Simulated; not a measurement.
## Quasiparticle gap of AlH3 (R-3c)

How far does one-shot GW move the r2SCAN gap of AlH3 (R-3c)?

Main program and level: unnamed code; r2SCAN, then G0W0 on it, plane waves, PAW.

## 1. Set-up

Symmetry: R-3c, No. 167, trigonal system. The conventional cell has a = 4.449 Å, b = 4.449 Å, c = 11.804 Å, α = 90.00°, β = 90.00°, γ = 120.00°. Nearest to Al lie 6 H at 1.72 Å. Nearest to H lie 2 Al at 1.72 Å. Farther neighbours are not listed.

The cell and positions come from the Crystallography Open Database and are kept as given unless a step says otherwise. The default PAW set here is soft_2. Its files were made with PBE.

## 2. Bands along the symmetry lines

Levels along a band path and on the mesh show where this functional puts the band edges.

This step: DFT, r2SCAN, plane waves, PAW.

input.yaml reads:

```yaml
crystal:
  lattice:
    - [2.22465, 1.2844022764, 3.9345666667]
    - [-2.22465, 1.2844022764, 3.9345666667]
    - [0.0, -2.5688045527, 3.9345666667]
  atoms:
    - { symbol: Al, position: [0.0, 0.0, 0.0] }
    - { symbol: Al, position: [0.5, 0.5, 0.5] }
    - { symbol: H, position: [0.878, 0.622, 0.25] }
    - { symbol: H, position: [0.25, 0.878, 0.622] }
    - { symbol: H, position: [0.622, 0.25, 0.878] }
    - { symbol: H, position: [0.122, 0.378, 0.75] }
    - { symbol: H, position: [0.75, 0.122, 0.378] }
    - { symbol: H, position: [0.378, 0.75, 0.122] }
kpoints:
  mp_grid: { grid: [6, 6, 6] }
  band_path:
    path:
      - [[0.0, 0.0, 0.0], [0.5, 0.5, 0.5], [0.76229103, 0.23770897, 0.5]]
      - [[0.5, -0.23770897, 0.23770897], [0.5, 0.0, 0.0], [0.0, 0.0, 0.0], [0.36885449, -0.36885449, 0.0]]
      - [[0.63114551, 0.0, 0.36885449], [0.5, 0.0, 0.5], [0.0, 0.0, 0.0]]
    npoints: 10
hamiltonian:
  xc: r2scan
scf:
  occupations: { method: fermi_dirac, width: 0.02 }
  n_extra_bands: 6
output:
  eigenvalues: true
  forces: true
  stress: true
  write_density: true
  write_potential: true
  elf: true
  volumetric_format: npy
```

Launch:

```bash
$ dft run input.yaml --threads 3 --pin off --max-ram 64512MiB --backend cuda --events-out ev --progress --plain --runs-dir out --devices 1 --max-vram 24GiB  # rebuilt from the run's record
```

Numbers of over 12 decimals in the logs are rounded to 6 here.

The program printed:

```text
scf.n_extra_bands = 6 over 6 filled bands (N_el = 12.0): the run solves 12 bands
GPUs: using 1 of 1 available (devices: 1).
Engine: dft, x86_64-unknown-linux-gnu
Pseudopotentials: kind: paw
Pseudopotential: Al, paw, valence charge 3, recommended cutoff 500 eV (meta_gga), Al.paw
Pseudopotential: H, paw, valence charge 1, recommended cutoff 500 eV (meta_gga), H.paw
Functional definition: r2SCAN
  parameter k0 = 0.174
  parameter k1 = 0.065
  parameter a1 = 4.9479
  exchange = r2scan_x(k0 = k0, k1 = k1, a1 = a1)
  correlation = r2scan_c
device memory: the entry about to start is reckoned to put 1.2 GiB on a device that reports 64.2 GiB free (of which the cap on the GPU budget leaves the run 24.0 GiB)
GPU FFT provider: cuFFT
GPU libraries: cuBLAS 13.8.2, cuFFT 12.4.0, cuSOLVER 12.3.4
Crystal: 8 atoms, lattice volume = 67.454 Å³
Basis set: ecut = 500 eV, 1701 PW (Γ), exchange–correlation on 144×144×144 points (64 copies of the dense FFT grid, shifted against one another)
Bands: 12, of which v1, the nominal top of the filled ones, is band 6 counted from 1 (5 counted from 0)
Symmetry: 12 space group operations
Space group: R-3c (ITA 167), of the structure as read, at distance tolerance 4.1e-5 Å
k-points: 32 of 216
Non-local potential: Al, projectors of the file, l = 0: 2, l = 1: 2, l = 2: 1
Non-local potential: H, projectors of the file, l = 0: 2, l = 1: 1
PAW form: soft (Blöchl's): semilocal exchange-correlation on the pseudo side does not see the compensation charge
PAW frozen core: Al, regenerated for the run's functional (the file was generated under x = pbe(κ = 0.804, μ = 0.219515), c = pbe(β = 0.066725))
PAW one-centre angular grid: Al, 302 points (default); XC on 160 Gauss nodes
PAW one-centre angular grid: H, 302 points (default); XC on 160 Gauss nodes
Initial density: superposition of atomic densities (neutral atoms: chi_scale 0, normalization atom), corrected by the library's trained network
Initial wavefunctions: pseudopotential atomic-orbital guess
GPU buffer pool allocated for 46656 grid points (all kernels)
GPU transforms: local potential and band sums: pruned to the plane-wave sphere, on 36×36×36
Functional: x = r2scan, c = r2scan; τ floored in thin density (d = 2e-4 eV/Å³)
SCF iter   1: F=—  HF=-1177.012520 eV  |F-HF|=—  |Δ(HF+E_count)|=         —  Δρ=4.09e-3  dr2=1.14e-2  dr2_τ=3.12e-2  ethr=1.77e-3  ⟨swp⟩=6.8  Hψ=2866  notcnv=0
preconditioner: auto → none  [insulator: Δε(μ)=2.805 eV  Ē_g=11.010 eV  σ=0.020 eV  W_gap=1.00  n_scr=14 (ndim 8)  ℏωp=15.7 eV  f_vac=0.000  D(μ)=0.00/eV (n_scr^D=0)  ε∞_Penn≈3.0]
SCF iter   2: F=—  HF=-1177.042284 eV  |F-HF|=—  |Δ(HF+E_count)|=   2.98e-2  Δρ=3.34e-3  dr2=6.80e-3  dr2_τ=5.94e-5  ethr=9.51e-5  ⟨swp⟩=2.7  Hψ=1026  notcnv=0  defer=32
SCF iter   3: F=—  HF=-1177.041986 eV  |F-HF|=—  |Δ(HF+E_count)|=   2.98e-4  Δρ=2.03e-3  dr2=2.22e-3  dr2_τ=3.83e-5  ethr=5.67e-5  ⟨swp⟩=2.0  Hψ=705  notcnv=0  defer=32
SCF iter   4: F=—  HF=-1177.042503 eV  |F-HF|=—  |Δ(HF+E_count)|=   5.17e-4  Δρ=7.14e-4  dr2=2.64e-4  dr2_τ=3.99e-6  ethr=1.85e-5  ⟨swp⟩=3.0  Hψ=704  notcnv=0  defer=32
SCF iter   5: F=—  HF=-1177.042485 eV  |F-HF|=—  |Δ(HF+E_count)|=   1.73e-5  Δρ=5.35e-5  dr2=1.68e-6  dr2_τ=4.57e-8  ethr=2.20e-6  ⟨swp⟩=2.0  Hψ=544  notcnv=0  defer=32
SCF iter   6: F=—  HF=-1177.042497 eV  |F-HF|=—  |Δ(HF+E_count)|=   1.15e-5  Δρ=1.44e-5  dr2=1.01e-7  dr2_τ=1.57e-9  ethr=1.40e-8  ⟨swp⟩=2.6  Hψ=562  notcnv=0  defer=32
SCF iter   7: F=-1177.042497 eV  HF=-1177.042497 eV  |F-HF|=2.49e-10  |Δ(HF+E_count)|=   1.28e-7  Δρ=2.72e-6  dr2=3.60e-9  dr2_τ=8.00e-11  ethr=8.33e-10  ⟨swp⟩=12.0  Hψ=2619  notcnv=0
SCF 1 converged in 7 iterations: F = -1177.042497 eV  dr2 = 3.60e-9
  greatest PAW one-centre occupation: 0.379 electrons in one spin orbital (limit 2), on the Al atom at site 1 (counted from 0), in its partial waves of l = 0
device memory: the entry about to start is reckoned to put 1.9 GiB on a device that reports 64.0 GiB free (of which the cap on the GPU budget leaves the run 24.0 GiB)
NSCF: frozen V_eff on 73 k-points, pencils in batches of 32, up to order 56
SCF converged after 7 iterations
Free energy (F): -1177.042497 eV
Harris-Foulkes:  -1177.042497 eV  (|F-HF|=2.49e-10)
Internal energy: -1177.042497 eV  (E = F + TS)
E sigma→0 (E₀):  -1177.042497 eV
Fermi energy:    2.276427 eV
--- Per-component energies (eV) ---
  E_band       = -29.163216
  E_kinetic    = 134.890731
  E_local      = -95.186250  (includes V_loc(G=0)·N_el)
  E_nonlocal   = 27.117166
  E_hartree    = 24.985501
  E_xc         = -130.148045
  E_vxc        = -140.682254  (∫ρ·V_xc dr)
  E_paw        = -949.418836  (= ΣΔE_a)
  E_vpaw       = -11.058670  (= ΣTr[D̂ρ^β])
  E_aug_tail   = -0.002798  (compensation charges beyond the density's cutoff)
  E_vtau       = 5.788202  (kinetic-family band-sum trace: ∫τ·v_τ [+ j·A + Jᵃ·Aᵃ] dr)
  E_ewald      = -189.159750
  E_core_change = -0.120216  (= ΣΔE_core)
  E_smearing   = -0.000000  (= −TS)
  E_closure    = -0.000000  (closes the sum)
  Σ components = -1177.042497   (vs F -1177.042497, Δ=0.00e0)
--- Forces (eV/Å), atoms counted from 1 ---
  atom   1  Al    -0.00000000     0.00000000     0.00000000
  atom   2  Al    -0.00000000     0.00000000     0.00000000
  atom   3  H     -0.03351195     0.00000000     0.00000000
  atom   4  H      0.01675598    -0.02902220     0.00000000
  atom   5  H      0.01675598     0.02902220    -0.00000000
  atom   6  H      0.03351195     0.00000000    -0.00000000
  atom   7  H     -0.01675598     0.02902220    -0.00000000
  atom   8  H     -0.01675598    -0.02902220     0.00000000
  max |Σ_I F_I| component: 1.39e-17 eV/Å
--- Stress (GPa, compression-positive) ---
       -0.948261       0.000000      -0.000000
        0.000000      -0.948261       0.000000
        0.000000       0.000000      -0.904504
  P = ⅓ Tr σ = -0.9337 GPa (-9.337 kbar)
--- Band table (eV; the first three rows and the last of 32) ---
  k-point 0: bands = [... 2 lower, -1.0294, -1.0294, 0.6783, 0.6783, 3.7252, 7.3563, 7.4029, 7.4029, ... 2 higher]
  k-point 1: bands = [... 2 lower, -1.4911, -1.0799, 0.3479, 0.4992, 4.3290, 6.9753, 7.2025, 7.7272, ... 2 higher]
  k-point 2: bands = [... 2 lower, -1.2522, -1.0938, -0.2879, -0.0292, 5.0045, 6.0607, 7.8545, 8.3670, ... 2 higher]
  k-point 31: bands = [... 2 lower, -0.4932, -0.4932, -0.4932, -0.4932, 6.3368, 6.3368, 9.8991, 9.8991, ... 2 higher]
```

The job ended after 8.7 s (1 × NVIDIA H100 80GB HBM3 (shared by 3 runs) with 3 threads of AMD EPYC 7R13 (Zen 3), shared host; peak memory 1 GiB).

Numbers from this step:

| Item | Value |
| --- | --- |
| pressure | -0.9337 GPa |
| filled bands | 6 |
| gap | 2.944 eV |
| valence top at | k = (0.566, 0.000, 0.434) |
| conduction bottom at | Γ |
| least direct gap | 3.047 eV |

Over mesh and path the gap is 2.944 eV, from k = (0.566, 0.000, 0.434) to k = Γ. The least direct gap found is 3.047 eV, at k = Γ. On the 6×6×6 mesh alone the same run gives 2.962 eV, so that mesh misses an edge of r2SCAN: 2.962 − 2.944 = +0.018 eV.

The electronic bands at the labelled points (eV, zero at the top of the highest nominally filled band; v1 is the highest filled band, c1 the lowest empty one):

```
     point     v4     v3     v2     v1    c1    c2    c3    c4
         Γ  -1.81  -1.81  -0.10  -0.10  2.94  6.58  6.62  6.62
   halfway  -1.71  -1.71  -0.53  -0.53  4.50  6.81  7.02  7.02
         T  -1.27  -1.27  -1.27  -1.27  5.56  5.56  9.12  9.12
   halfway  -2.85  -2.85  -0.62  -0.62  6.35  6.35  8.06  8.06
        H2  -3.98  -3.98  -0.70  -0.70  6.58  6.58  9.11  9.11
jump to H0  -3.98  -3.98  -0.70  -0.70  6.58  6.58  9.11  9.11
   halfway  -2.85  -2.85  -1.05  -1.05  6.02  6.02  7.97  7.97
         L  -1.74  -1.74  -1.37  -1.37  4.62  4.62  8.32  8.32
   halfway  -2.19  -1.89  -0.75  -0.51  3.95  5.73  6.60  7.11
         Γ  -1.81  -1.81  -0.10  -0.10  2.94  6.58  6.62  6.62
   halfway  -2.88  -1.63  -1.22  -0.67  4.42  5.97  6.88  7.41
        S0  -4.21  -2.81  -2.07  -0.14  6.83  7.08  7.38  9.43
jump to S2  -4.21  -2.81  -2.07  -0.14  6.83  7.08  7.38  9.43
   halfway  -4.35  -3.10  -2.59   0.00  6.23  7.87  8.07  9.27
         F  -3.61  -3.20  -3.09  -0.03  6.13  8.13  8.55  8.65
   halfway  -2.65  -2.57  -1.90  -0.02  5.02  6.39  7.36  7.37
         Γ  -1.81  -1.81  -0.10  -0.10  2.94  6.58  6.62  6.62
```

Valence density in the ac plane of the conventional cell at fractional y = 0.000, with atoms of Al and H within 0.2 Å of it. It is the smooth field of the valence electrons, not physical close to the nuclei.

Ten even steps from '0' (0.0 e/Å³) to '9' (1.5 e/Å³), each cell a mean:
```
00122100000000
01258510000010
00135410000000
00001100000000
00000001221000
00000013882000
00000013652000
00000001110000
00012110000000
01248520000000
01245310000000
00111000000000
00000000122210
00100001377310
00000001254210
00000000111000
00001221000000
00015952000000
00013642000000
00001111000000
00000000121100
00000001376310
00100000255310
00000000011100
```
Columns run along a (4.4 Å), rows up along c (11.8 Å), edges of the conventional cell, whose origin can differ from the input's. Atoms in or near the plane, at fractional coordinates: Al at (0.00, 0.50), Al at (0.00, 0.00), H at (0.63, 0.75), H at (0.67, 0.08), H at (0.71, 0.42), H at (0.37, 0.25), H at (0.33, 0.92), H at (0.29, 0.58).

Electrostatic potential energy in the ac plane of the conventional cell at fractional y = 0.000, with atoms of Al and H within 0.2 Å of it. With pseudopotentials it is smooth inside the atoms' cores, unlike the true potential.

Values in eV, 24 rows by 14 columns, each cell a mean:
```
 -7 -12 -13  -3   2   4   6   7   6   5   1  -8 -15  -9
-11  -8  -3  -8 -19 -11   4   6   6   5   4   1  -6 -10
  2   3   4  -1 -11  -6   3   4   5   5   5   5   4   3
  6   6   6   6   5   4   3   3   3   5   6   6   6   6
  7   7   7   6   5   4   3   3   1   2   5   6   7   7
  7   7   7   6   6   5   4  -1 -18 -18  -1   6   7   7
  7   7   7   6   6   5   4   1 -11 -11   2   6   7   7
  7   7   7   6   5   4   3   3   3   4   5   6   7   7
  5   6   6   5   3   3   3   3   4   5   6   6   6   6
 -1   1   2  -6 -18 -12   3   5   5   5   5   4   2   0
-13 -13  -7  -5 -11  -5   5   6   6   5   3  -2 -10 -13
 -3 -10 -14  -3   3   5   6   7   6   5   1  -9 -14  -5
 -7 -12 -13  -2   4   6   7   7   5   3   0  -8 -15  -9
-11  -8  -2   3   5   6   6   5  -1 -18 -16  -2  -6 -10
  2   3   4   5   5   5   4   4   0 -11  -7   3   4   3
  6   6   6   6   5   4   3   3   3   4   5   6   6   6
  7   7   7   6   4   1   2   3   4   5   6   7   7   7
  7   7   7   4 -11 -19 -10   3   5   5   6   7   7   7
  7   7   7   5  -5 -13  -5   3   4   5   6   7   7   7
  7   7   7   6   5   3   3   3   3   5   6   6   7   7
  5   6   6   6   5   4   3   3   3   2   4   5   6   6
 -1   1   3   5   5   5   5   4  -2 -18 -15   1   2   0
-13 -13  -6   1   4   6   6   6   2 -10  -9  -4 -10 -13
 -3 -10 -14  -3   3   6   7   7   6   4   1  -9 -14  -5
```
Columns run along a (4.4 Å; values clipped at the 3rd and 97th percentile), rows up along c (11.8 Å), edges of the conventional cell, whose origin can differ from the input's. Atoms in or near the plane, at fractional coordinates: Al at (0.00, 0.50), Al at (0.00, 0.00), H at (0.63, 0.75), H at (0.67, 0.08), H at (0.71, 0.42), H at (0.37, 0.25), H at (0.33, 0.92), H at (0.29, 0.58).

(Part 1 of 2 ends here.)

[Paths, hosts, dates, memory and timing lines, banners, echoed tables and standing remarks are left out of the program output.]

[Logs are printed without paths, hosts, clocks, repeated set-up lines and the standing remarks that a program may print on its own settings, such as how far it seeks lower states.]

[Runs of the session that timed out or met a known fault of the program may be left out.]

[Cells called generated may have been cut or substituted from an entry of the Crystallography Open Database or the Materials Project.]

[Hosts, paths, dates, database ids (printed as entryN), source tags and the programs' standing remarks are cut or masked in the printed files.]

[Where an RPA ε∞ is given, it is that of the G0W0 mesh and is not shown converged in it. Names of k-points follow the symmetry that the program found, which can be lower than the space group named. Band edges on a path are those of the sampled points; other points can move an edge, and change direct to indirect where valleys lie close.]

[Hybrid gaps are those of their k-mesh and are not shown converged in it.]
